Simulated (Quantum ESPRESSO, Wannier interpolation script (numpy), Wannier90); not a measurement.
# MnSe: anisotropy of the anomalous Hall effect, part 2 of 2

The moments of MnSe are set along different axes. Does the Hall vector follow them, and does its size change?

Quantum ESPRESSO and Wannier90; PBE, plane waves, spinors with spin–orbit coupling; Wannier interpolation.

So far. Step 6 (Interpolation on dense meshes): On the meshes from coarse to fine the spin Hall component y:zx at 300 K reads -8, -11 and -10 (hbar/e) S/cm. The value is small, and the last step changes it by about 1. Step 7 (Self-consistent run, Quantum ESPRESSO): The run ends ferromagnetic, in the typed pattern.

The database entry behind the starting cell is an old determination (1938), so it need not match the best structure at ambient conditions.

### 8. Wannier90

Level of this step: PBE plane-wave DFT on spinors with spin-orbit coupling, PseudoDojo norm-conserving fully relativistic potentials; Wannier functions (Wannier90).

Wannier90 is run for this member, with no localisation steps.

File w.win:

```
num_wann = 20
num_bands = 32
exclude_bands = 1-18
dis_win_max = 19.23
dis_froz_max = 11.63
dis_num_iter = 100
dis_conv_tol = 1e-7
dis_mix_ratio = 0.8
num_iter = 0
conv_tol = 1e-6
conv_window = 4
num_print_cycles = 50
guiding_centres = true
spinors = true
spn_formatted = true
write_u_matrices = true
begin projections
f=0.000000,0.000000,0.000000:s;d
f=0.250000,0.250000,0.250000:s;p
end projections
begin unit_cell_cart
ang
 0.00000000 2.91000000 2.91000000
 2.91000000 0.00000000 2.91000000
 2.91000000 2.91000000 0.00000000
end unit_cell_cart
begin atoms_frac
Mn 0.00000000 0.00000000 0.00000000
Se 0.25000000 0.25000000 0.25000000
end atoms_frac
mp_grid = 4 4 4
begin kpoints
 0.0000000000 0.0000000000 0.0000000000
 0.0000000000 0.0000000000 0.2500000000
 0.0000000000 0.0000000000 0.5000000000
 ... (the rest of the uniform mesh)
end kpoints
```

On the command line:

```sh
> OMP_NUM_THREADS=1 mpirun -n 4 wannier90.x w > wannier90.out
```

The program printed:

```text
[excerpt: banners, tables of k-points and intermediate centres left out]
                                    SYSTEM
                                    ------
                              Lattice Vectors (Ang)
                    a_1     0.000000   2.910000   2.910000
                    a_2     2.910000   0.000000   2.910000
                    a_3     2.910000   2.910000   0.000000
                   Unit Cell Volume:      49.28434  (Ang^3)
                        Reciprocal-Space Vectors (Ang^-1)
                    b_1    -1.079585   1.079585   1.079585
[...]
 All done: wannier90 exiting
```

This step gave:

```
gauge-invariant spread : 23.76 Å²
diagonal spread        : 0.7864 Å²
off-diagonal spread    : 8.802 Å²
total spread           : 33.35 Å²
```

Interpolated by postw90 (geninterp) along a path through the zone, the model misses the run's bands near the Fermi energy by 45 meV r.m.s. (301 meV at most).

### 9. Interpolation on dense meshes

The same sums are made on Wannier90's model.

File berry.in:

```
seed = w
model = wannier90
reduce_mesh = true
fermi_energy = 8.63418
temperature = 300
threads = 4
electrons = 13
moments = 2.447 2.447 -2.447  0.053 0.053 -0.053
meshes = 28 28 28  64 64 64  92 92 92
outer_window = -5.56 19.23
frozen_window = -5.56 11.63
broadening = 0.2
plane = -0.5 -0.5 -0.0  1 0 0  0 1 0
plane_points = 61
node_window = 0.2
node_mesh = 14
```

On the command line:

```sh
> python berry.py berry.in
```

The program printed:

```text
Wannier interpolation of Berry-phase quantities

 bands 32, functions 20, k-points 64 (4 4 4), neighbours 8
 states in the outer window: 26 to 31; frozen: 18 to 19
 subspace: Omega_I = 23.7604 A^2 [...]; least singular value of the projections 1.33e-05; [...]; share on the trial orbitals 0.9671
 total spread 33.3485 A^2
   n      centre (A)                     spread (A^2)
   1    0.0124    0.0124   -0.0152     3.7759
   2    0.0727    0.0727   -0.0624     5.0880
   3    0.0000    0.0000    0.0002     0.8643
   4   -0.0002   -0.0002    0.0004     0.6862
   5   -0.0001    0.0000    0.0001     0.9346
   6    0.0000    0.0000    0.0000     0.7205
[...]
sums are averaged over 6 operations of the point group (3 with time reversal)
 Fermi level of the model for 13 electrons at 300 K: 8.6479 eV (+14 meV from the typed one)
 model ready after 6 s

 anomalous Hall conductivity at the Fermi level (S/cm)
   mesh            T = 0: yz          zx          xy    |  T: yz          zx          xy       seconds   points summed
   28   28   28        -36.9       -36.9        36.9  |       -38.7       -38.7        38.7       5.0     21952
   64   64   64        -31.5       -31.5        31.5  |       -38.3       -38.3        38.3      10.3     45056
   92   92   92        -32.4       -32.4        32.4  |       -38.5       -38.5        38.5      28.3    131008
 mesh 28 28 28: spin Hall z:xy x:yz y:zx      11.1      11.1      11.1; orbital     -11.6     -11.6     -11.6; Nernst   0.137   0.137  -0.137
 mesh 64 64 64: spin Hall z:xy x:yz y:zx      11.0      11.0      11.0; orbital     -11.3     -11.3     -11.3; Nernst   0.145   0.145  -0.145
 mesh 92 92 92: spin Hall z:xy x:yz y:zx      11.0      11.0      11.0; orbital     -11.6     -11.6     -11.6; Nernst   0.148   0.148  -0.148
 largest part removed by the averaging on the shifted mesh 28 28 28 (noise of model and mesh): ahc 8, shc 2, ohc 6

 at the Fermi level, T = 300 K: states below 13.000, density of states 0.950 /eV a cell
 anomalous Nernst conductivity yz zx xy (A/(m K)):     0.148     0.148    -0.148
 plasma energies xx yy zz (eV):    1.120    1.120    1.120
 spin moment of the model (muB):    2.853    2.853   -2.853
 orbital moment about the atoms (muB):   0.0110   0.0110  -0.0110
 spin Hall conductivity ((hbar/e) S/cm); rows current, columns field
   x         0.0       -9.2       -9.2
             8.0        0.2       11.0
             8.0      -11.0       -0.2
   y        -0.2       -8.0      -11.0
             9.2        0.0        9.2
            11.0       -8.0        0.2
   z        -0.2       11.0        8.0
           -11.0        0.2       -8.0
            -9.2        9.2        0.0
 orbital (atom-centred) Hall conductivity ((hbar/e) S/cm); rows current, columns field
   x         0.0      -18.0      -18.0
           -15.2      -16.4      -11.6
           -15.2       11.6       16.4
   y        16.4       15.2       11.6
            18.0        0.0       18.0
           -11.6       15.2      -16.4
   z        16.4      -11.6      -15.2
            11.6      -16.4       15.2
           -18.0       18.0        0.0
 Berry curvature dipole D_ab:   0.0000   0.0007   0.0007  -0.0007   0.0000  -0.0007  -0.0007   0.0007   0.0000

[...]
curvature map on 61 x 61 points: largest |Omega| x y z (A^2)      384.1      384.1      384.1

 touching points of neighbouring bands within 0.2 eV: 6 found (1 s; the search isn't exhaustive)
    k (fractional)              lower band  E-EF (eV)  Chern number
   0.0612   0.0022   0.0254       12       0.172       +1
  -0.0022   0.0591   0.0233       12       0.172       +1
  -0.0591  -0.0612  -0.0358       12       0.172       +1
   0.0612   0.0591   0.0358       12       0.172       -1
  -0.0022  -0.0612  -0.0254       12       0.172       -1
   0.0000   0.0000   0.0274       11       0.112       -1

 done after 52 s
```

Wall time 52 s (4 threads); peak memory 0.15 GiB.

The model follows the run's bands within 1.5 eV of the Fermi energy to 45 meV r.m.s. and 301 meV at worst, inside the 50 and 400 meV that were set as limits.

On the meshes from coarse to fine the Hall conductivity along the spin axis at 300 K reads -67, -66 and -67 S/cm. The last step changes it by under 1 %, so at the Fermi energy the sum has settled for this model.

T = 300 K, mesh [92, 92, 92]. The anomalous Hall conductivity by shift of the Fermi energy, zero at the neutral filling:

```
shift of the Fermi energy (eV)  yz = zx (S/cm)  xy (S/cm)
                         -1.50           -55.1       55.1
                         -1.35           -84.4       84.4
                         -1.20            -140        140
                         -1.05            -191        191
                         -0.95            -201        201
                         -0.80           -78.6       78.6
                         -0.65           -20.2       20.2
                         -0.50           -13.9       13.9
                         -0.35           -15.3       15.3
                         -0.20           -20.1       20.1
                         -0.05           -30.3       30.3
                          0.00           -38.5       38.5
                          0.05           -50.4       50.4
                          0.20           -55.5       55.5
                          0.35           -53.3       53.3
                          0.50            -117        117
                          0.65            -325        325
                          0.80            -292        292
                          0.95             182       -182
                          1.05             233       -233
                          1.20            48.3      -48.3
                          1.35            11.5      -11.5
                          1.50             112       -112
```

### 10. Side by side

```
                           run  Hall conductivity along the spin axis (S/cm)  miss along the path near the Fermi energy, r.m.s. (eV)  Hall vector (S/cm)
 spin along (0.00, 1.00, 0.00)                                           -31                                                  0.0377         (0, -31, 0)
spin along (0.58, 0.58, -0.58)                                           -67                                                   0.045      (-38, -38, 38)
```

### 11. Outcome

| Quantity | Value |
| --- | --- |
| Hall conductivity along the spin axis, spin along (0.00, 1.00, 0.00) | -31 S/cm, in doubt |
| Hall conductivity along the spin axis, spin along (0.58, 0.58, -0.58) | -67 S/cm, in doubt |

What this shows: The part along the spin axis is -31 and -67 S/cm for the axes in turn, a spread of 54 % of the largest, against a last mesh step of up to 2.2 S/cm. In doubt for spin along (0.00, 1.00, 0.00): the Hall value (a trial orbital is missing at some k-point) and the spin Hall value (a trial orbital is missing at some k-point). In doubt for spin along (0.58, 0.58, -0.58): the Hall value (a trial orbital is missing at some k-point). The free energies of the axes agree within 0.05 meV a cell, too close to name an easy axis. Only the intrinsic part is computed; wherever there are carriers, scattering adds side-jump and skew parts of either sign. The typed magnetic state was kept; it was not shown to be the lowest, and a real sample may order otherwise.

[Logs and program files are shortened in this print: banners, set-up blocks, solver, clock and traceback lines can be left out without a mark of their own.]

[Logs are printed without paths, hosts, clocks, repeated set-up lines and the standing remarks that a program may print on its own settings, such as how far it seeks lower states.]

[Hosts, paths, dates, database ids (printed as entryN), source tags and the programs' standing remarks are cut or masked in the printed files.]

[Where a cell is said to come from a database of computed structures, the database is the Materials Project.]

[Lattice constants of own cells that a recipe calls measured were typed without a cited source.]

[This study's Quantum ESPRESSO runs used version 7.5.]
